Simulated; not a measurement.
## A convergence test on InAgTe2 (I-42d): k mesh of the hybrid

Wanted: the cheapest k mesh of the hybrid that holds the HSE06 gap of InAgTe2 (I-42d).

Program: the unnamed code. Level of theory: DFT, HSE06, plane waves, PAW. Results are calculated unless marked as measured.

## (1) The structure

It takes space group I-42d (No. 122, tetragonal). The conventional cell has a = 6.467 Å, b = 6.467 Å, c = 12.633 Å, α = 90.00°, β = 90.00°, γ = 90.00°. Nearest to In lie 4 Te at 2.80 Å. Ag has 4 Te at 2.75 Å nearest. Nearest to Te lie 2 Ag at 2.75 Å and 2 In at 2.80 Å. Farther neighbours and most contacts between anions are not listed.

Geometry: measured cell, ions relaxed with PBE. The runs that relaxed it are not among those shown. Spin-orbit coupling is left out unless a step names it. The default PAW set here is soft_2. Its files were made with PBE.

## (2) k mesh of the hybrid: 2×2×2

input.yaml

```yaml
crystal:
  lattice:
    - [-3.2336, 3.2336, 6.31655]
    - [3.2336, -3.2336, 6.31655]
    - [3.2336, 3.2336, -6.31655]
  atoms:
    - { symbol: In, position: [0.5, 0.5, 0.0] }
    - { symbol: In, position: [0.25, 0.75, 0.5] }
    - { symbol: Ag, position: [0.0, 0.0, 0.0] }
    - { symbol: Ag, position: [0.75, 0.25, 0.5] }
    - { symbol: Te, position: [0.375, 0.3681084196, 0.4931084196] }
    - { symbol: Te, position: [0.6318915804, 0.125, 1.0068915804] }
    - { symbol: Te, position: [0.875, 0.8818915804, 0.5068915804] }
    - { symbol: Te, position: [0.1181084196, 0.625, -0.0068915804] }
kpoints:
  mp_grid: { grid: [2, 2, 2] }
  band_path:
    path:
      - [0.0, 0.0, 0.0]
      - [0.0, 0.0, 0.5]
      - [0.25, 0.25, 0.25]
      - [0.0, 0.5, 0.0]
      - [0.5, 0.5, -0.5]
      - [0.31551681, 0.68448319, -0.31551681]
      - [-0.31551681, 0.31551681, 0.31551681]
      - [-0.13103361, 0.13103361, 0.5]
    npoints: 1
hamiltonian:
  xc: hse06
scf:
  occupations: { method: fixed }
  n_extra_bands: 6
output:
  eigenvalues: true
```

Launch:

```sh
$ dft run input.yaml --threads 24 --pin off --max-ram 82944MiB --backend cuda --events-out ev --progress --plain --runs-dir out --devices 1 --max-vram 78GiB
```

Numbers of over 12 decimals in the logs are rounded to 6 here.

The program printed:

```text
scf.n_extra_bands = 6 over 64 filled bands (N_el = 128.0): the run solves 70 bands
GPUs: using 1 of 1 available (devices: 1).
Engine: dft, aarch64-unknown-linux-gnu
Pseudopotentials: kind: paw
Pseudopotential: In, paw, valence charge 13, recommended cutoff 420 eV (normal), In.paw
Pseudopotential: Ag, paw, valence charge 19, recommended cutoff 420 eV (normal), Ag.paw
Pseudopotential: Te, paw, valence charge 16, recommended cutoff 420 eV (normal), Te.paw
Functional definition: HSE06
  parameter a = 0.25
  parameter omega = 0.11/bohr
  exchange = pbe_x - a*pbe_x_sr(omega) + a*exact_x_sr(omega)
  correlation = pbe_c
davidson cushion auto → on  (no smearing: the cushion is to keep the highest requested band from converging to the state above it; pin scf.eigensolver.cushion to override)
[...]
Crystal: 8 atoms, lattice volume = 264.188 Å³
Basis set: ecut = 420 eV, 5149 PW (Γ)
Bands: 70, of which v1, the nominal top of the filled ones, is band 64 counted from 1 (63 counted from 0)
Symmetry: 8 space group operations
Space group: I-42d (ITA 122), of the structure as read, at distance tolerance 6.4e-5 Å
k-points: 4 of 8
Non-local potential: In, projectors of the file, l = 0: 2, l = 1: 2, l = 2: 2, l = 3: 2
Non-local potential: Ag, projectors of the file, l = 0: 3, l = 1: 2, l = 2: 2, l = 3: 1
Non-local potential: Te, projectors of the file, l = 0: 2, l = 1: 2, l = 2: 2, l = 3: 2
PAW form: soft (Blöchl's): semilocal exchange-correlation on the pseudo side does not see the compensation charge
PAW frozen core: In, regenerated for the run's functional, and the local potential with it (the file was generated under x = pbe(κ = 0.804, μ = 0.219515), c = pbe(β = 0.066725))
PAW frozen core: Ag, regenerated for the run's functional, and the local potential with it (the file was generated under x = pbe(κ = 0.804, μ = 0.219515), c = pbe(β = 0.066725))
PAW frozen core: Te, regenerated for the run's functional, and the local potential with it (the file was generated under x = pbe(κ = 0.804, μ = 0.219515), c = pbe(β = 0.066725))
PAW one-centre angular grid: In, 590 points (default); XC on 64 Gauss nodes
PAW one-centre angular grid: Ag, 590 points (default); XC on 96 Gauss nodes
PAW one-centre angular grid: Te, 590 points (default); XC on 64 Gauss nodes
Initial density: superposition of atomic densities (neutral atoms: chi_scale 0, normalization atom), corrected by the library's trained network
Initial wavefunctions: pseudopotential atomic-orbital guess
[...]
Functional: x = pbe(κ = 0.804, μ = 0.219515), c = pbe(β = 0.066725), warm-up for x = pbe(κ = 0.804, μ = 0.219515) + 0.25 (exact − pbe) at short range (hse, ω = 0.207870 Å⁻¹), c = pbe(β = 0.066725); HSE06 as pw.x's `hse` composes it (authors' and Libxc's form: `xc: wpbeh`)
SCF iter   1: F=—  HF=-54298.573150 eV  |F-HF|=—  |Δ(HF+E_count)|=         —  Δρ=1.04e-3  dr2=1.75e-3  ethr=1.77e-3  ⟨swp⟩=9.2  Hψ=1171  notcnv=0
preconditioner: auto → none  [insulator: Δε(μ)=0.158 eV  Ē_g=10.105 eV  n_scr=68 (ndim 8)  ℏωp=19.4 eV  f_vac=0.146]
SCF iter   2: F=—  HF=-54298.576640 eV  |F-HF|=—  |Δ(HF+E_count)|=   3.49e-3  Δρ=3.92e-4  dr2=2.10e-4  ethr=1.37e-6  ⟨swp⟩=6.2  Hψ=1111  notcnv=0
[...]
SCF iter   5: F=-54298.577077 eV  HF=-54298.577076 eV  |F-HF|=7.17e-7  |Δ(HF+E_count)|=   3.25e-7  Δρ=1.81e-5  dr2=1.03e-6  ethr=7.94e-10  ⟨swp⟩=3.0  Hψ=1372  notcnv=0
SCF 1 stopped early in 5 iterations: F = -54298.577077 eV  dr2 = 1.03e-6
  greatest PAW one-centre occupation: 1.000 electrons in one spin orbital (limit 2), on the Ag atom at site 2 (counted from 0), in its partial waves of l = 0
[...]
Exchange kernel: α = 0.2500, screened, ω = 0.2079 Å⁻¹, Wigner–Seitz truncation, v(0) = 1004.4072 eV·Å³, q-mesh 2×2×2, nearest image of the exchange supercell L = 12.93 Å, pair-density grid 32×32×32, without the augmentation charges, whose exchange is taken in its separable form by FFT convolution over the k-point mesh (sized by the pseudopotential files, 40×45×40 at the most), smooth part of the exact exchange by density-matrix convolution in up to 2.16 GiB of GPU memory as planned if the GPU has room (build and FFT work areas not counted)
Frozen-core exchange: fock
SCF iter   1: F=—  HF=-54331.447144 eV  |F-HF|=—  |Δ(HF+E_count)|=         —  Δρ=6.96e-3  dr2=1.63e-1  ethr=8.02e-9  ⟨swp⟩=11.2  Hψ=1919  notcnv=0
preconditioner: auto → none  [insulator: Δε(μ)=0.996 eV  Ē_g=11.839 eV  n_scr=68 (ndim 8)  ℏωp=19.4 eV  f_vac=0.147]
SCF iter   2: F=—  HF=-54331.416742 eV  |F-HF|=—  |Δ(HF+E_count)|=   3.04e-2  Δρ=3.89e-3  dr2=5.61e-2  ethr=8.02e-9  ⟨swp⟩=8.5  Hψ=1631  notcnv=0  defer=3
[...]
SCF iter   7: F=-54331.437763 eV  HF=-54331.437763 eV  |F-HF|=1.95e-7  |Δ(HF+E_count)|=   1.82e-5  Δρ=1.32e-5  dr2=3.92e-6  ethr=8.02e-9  ⟨swp⟩=4.0  Hψ=865  notcnv=0
SCF 2 stopped early in 7 iterations: F = -54331.437763 eV  dr2 = 3.92e-6
  greatest PAW one-centre occupation: 1.001 electrons in one spin orbital (limit 2), on the Ag atom at site 2 (counted from 0), in its partial waves of l = 0
hybrid outer 1: dexx = +3.952e-2 eV, tail = 2.65e-4 eV
[...]
Exchange kernel: α = 0.2500, screened, ω = 0.2079 Å⁻¹, Wigner–Seitz truncation, v(0) = 1004.4072 eV·Å³, q-mesh 2×2×2, nearest image of the exchange supercell L = 12.93 Å, pair-density grid 32×32×32, without the augmentation charges, whose exchange is taken in its separable form by FFT convolution over the k-point mesh (sized by the pseudopotential files, 40×45×40 at the most), smooth part of the exact exchange by density-matrix convolution in up to 2.16 GiB of GPU memory as planned if the GPU has room (build and FFT work areas not counted)
Frozen-core exchange: fock
SCF iter   1: F=—  HF=-54331.437892 eV  |F-HF|=—  |Δ(HF+E_count)|=         —  Δρ=4.67e-5  dr2=6.06e-6  ethr=1.04e-6  ⟨swp⟩=3.2  Hψ=632  notcnv=0
[...]
SCF iter   2: F=—  HF=-54331.437892 eV  |F-HF|=—  |Δ(HF+E_count)|=   3.66e-8  Δρ=1.86e-5  dr2=8.78e-7  ethr=4.45e-9  ⟨swp⟩=4.5  Hψ=942  notcnv=0
SCF iter   3: F=—  HF=-54331.437894 eV  |F-HF|=—  |Δ(HF+E_count)|=   1.67e-6  Δρ=9.66e-6  dr2=2.16e-7  ethr=4.70e-10  ⟨swp⟩=5.8  Hψ=818  notcnv=0  defer=7
iter 4 solved again at ethr=5.30e-12 eV; its pass at ethr=1.46e-10 eV (dr2=6.79e-9 eV) is discarded
SCF iter   4: F=-54331.437894 eV  HF=-54331.437894 eV  |F-HF|=3.49e-9  |Δ(HF+E_count)|=   5.59e-8  Δρ=2.24e-6  dr2=1.23e-8  ethr=5.30e-12  ⟨swp⟩=3.2  Hψ=1421  notcnv=0
eigensolver tolerance schedule: the retry pair's looser diagonalisation over-reported the residual by 0.10 of it (diagonalisation noise at 0.11 of the residual, at the tolerance the schedule requests for it); recorded, not acted on — ethr = c·dr2/N_el stays at c = 1.0e-1
SCF 3 converged in 4 iterations: F = -54331.437894 eV  dr2 = 1.23e-8
[...]
hybrid outer 2: dexx = +2.607e-6 eV, tail = 8.19e-8 eV, Δε = 1.80e-3 eV (about 5.67e-5 eV left of the loop's levels)
[...]
NSCF: frozen V_eff on 8 k-points
hybrid SCF converged: 2 outer / 11 inner (+5 warm-up), last move |dexx| = 2.61e-6 eV, tail = 8.19e-8 eV
Stability not checked: this state was not tested for a lower state beside it, because the functional holds exact exchange (a hybrid, or Hartree-Fock), whose exchange loop this test does not read (fock_operator; see scf.lower_state_search)
Free energy (F): -54331.437894 eV
Frozen-core exchange: fock
Harris-Foulkes:  -54331.437894 eV  (|F-HF|=3.49e-9)
Internal energy: -54331.437894 eV  (E = F + TS)
E sigma→0 (E₀):  -54331.437894 eV
Fermi energy:    7.311038 eV
--- Per-component energies (eV) ---
  E_band       = -2291.491630
  E_kinetic    = 2267.096904
  E_local      = -15537.792993  (includes V_loc(G=0)·N_el)
  E_nonlocal   = -344.938626
  E_hartree    = 7833.379129
  E_xc         = -1035.834184
  E_vxc        = -863.513770  (∫ρ·V_xc dr)
  E_exx        = -406.039749  (= α·E_x^exact, valence–valence)
  E_paw        = -34661.344923  (= ΣΔE_a)
  E_vpaw       = -2667.030137  (= ΣTr[D̂ρ^β])
  E_aug_tail   = -0.000129  (compensation charges beyond the density's cutoff)
  E_ewald      = -12445.105251
  E_core_change = -0.858071  (= ΣΔE_core)
  E_smearing   = -0.000000  (= −TS)
  E_closure    = 0.000000  (closes the sum)
  Σ components = -54331.437894   (vs F -54331.437894, Δ=-7.28e-12)
--- Band table (eV) ---
  k-point 0: bands = [... 60 lower, 5.0872]
  k-point 1: bands = [... 60 lower, 6.2525]
  k-point 2: bands = [... 60 lower, 5.4987]
  k-point 3: bands = [... 60 lower, 5.8362]
```

Run time: 6.4 s. Hardware: 1 × NVIDIA GB200 (shared by 2 runs) with 24 threads of Arm Neoverse V2, shared host; peak memory 1.5 GiB; 34 s of CPU time.

The column dr2 measures how far the density is from self-consistency, as an energy; F and HF (Harris–Foulkes) agree once it is small.

Numbers from this step:

```yaml
gap: 1.008 eV
valence_top_at: Γ
conduction_bottom_at: Γ
least_direct_gap: 1.008 eV
exact_exchange_fraction: 0.25
```

The gap is direct, at Γ.

## (3) k mesh of the hybrid: 4×4×4

input.yaml: that of step 2 with these lines changed.

```diff
@@ -15,3 +15,3 @@
 kpoints:
-  mp_grid: { grid: [2, 2, 2] }
+  mp_grid: { grid: [4, 4, 4] }
   band_path:
```

The program printed:

```text
[...]
GPUs: using 1 of 1 available (devices: 1).
[...]
Crystal: 8 atoms, lattice volume = 264.188 Å³
Basis set: ecut = 420 eV, 5149 PW (Γ)
Bands: 70, of which v1, the nominal top of the filled ones, is band 64 counted from 1 (63 counted from 0)
Symmetry: 8 space group operations
[...]
k-points: 13 of 64 (time reversal used)
[...]
NSCF: frozen V_eff on 8 k-points
[...]
Free energy (F): -54331.622783 eV
Frozen-core exchange: fock
[...]
Internal energy: -54331.622783 eV  (E = F + TS)
E sigma→0 (E₀):  -54331.622783 eV
Fermi energy:    7.308200 eV
[...]
--- Band table (eV; the first three rows and the last of 13) ---
  k-point 0: bands = [... 60 lower, 5.0814]
  k-point 1: bands = [... 60 lower, 5.6260]
  k-point 2: bands = [... 60 lower, 6.2485]
[...]
```

It took 13 s on 1 × NVIDIA GB200 (shared by 2 runs) with 24 threads; peak memory 2.1 GiB.

This step gave:

* gap: 0.9762 eV
* valence top at: Γ
* conduction bottom at: Γ
* least direct gap: 0.9762 eV

The gap is 0.976 eV, −0.031 eV from the run before at this level.

## (4) The series

Differences are against the last row; a negative gap means that bands overlap, and a run with a band path holds that path's time. Times are wall times on 1 × NVIDIA GB200 (shared by 2 runs) with 24 threads of Arm Neoverse V2, shared host, good to a factor of about two.

| k mesh of the hybrid | gap (eV) | direct gap (eV) | gap error (eV) | energy error (meV/atom) | irreducible k | time |
| --- | --- | --- | --- | --- | --- | --- |
| 2×2×2 | 1.008 | 1.008 | +0.031 | +23.1 | 4 | 6.4 s |
| 4×4×4 | 0.976 | 0.976 | +0.000 | +0.0 | 13 | 13 s |

## (5) Summary of results

- 2×2×2: 1.008 eV
- 4×4×4: 0.976 eV

**Reading.** The gap holds to 0.02 eV from 4×4×4 on, the last run itself, so the series does not show convergence. At 2×2×2 the gap is off by +0.031 eV and the energy by +23 meV/atom. The gap is read over the mesh and added points near the edges, so meshes differ mainly through the density and, for a hybrid, the exchange operator.

[Paths, hosts, dates, memory and timing lines, banners, echoed tables and standing remarks are left out of the program output.]

[Logs are printed without paths, hosts, clocks, repeated set-up lines and the standing remarks that a program may print on its own settings, such as how far it seeks lower states.]

[Runs of the session that timed out or met a known fault of the program may be left out.]

[Cells called generated may have been cut or substituted from an entry of the Crystallography Open Database or the Materials Project.]

[Hosts, paths, dates, database ids (printed as entryN), source tags and the programs' standing remarks are cut or masked in the printed files.]
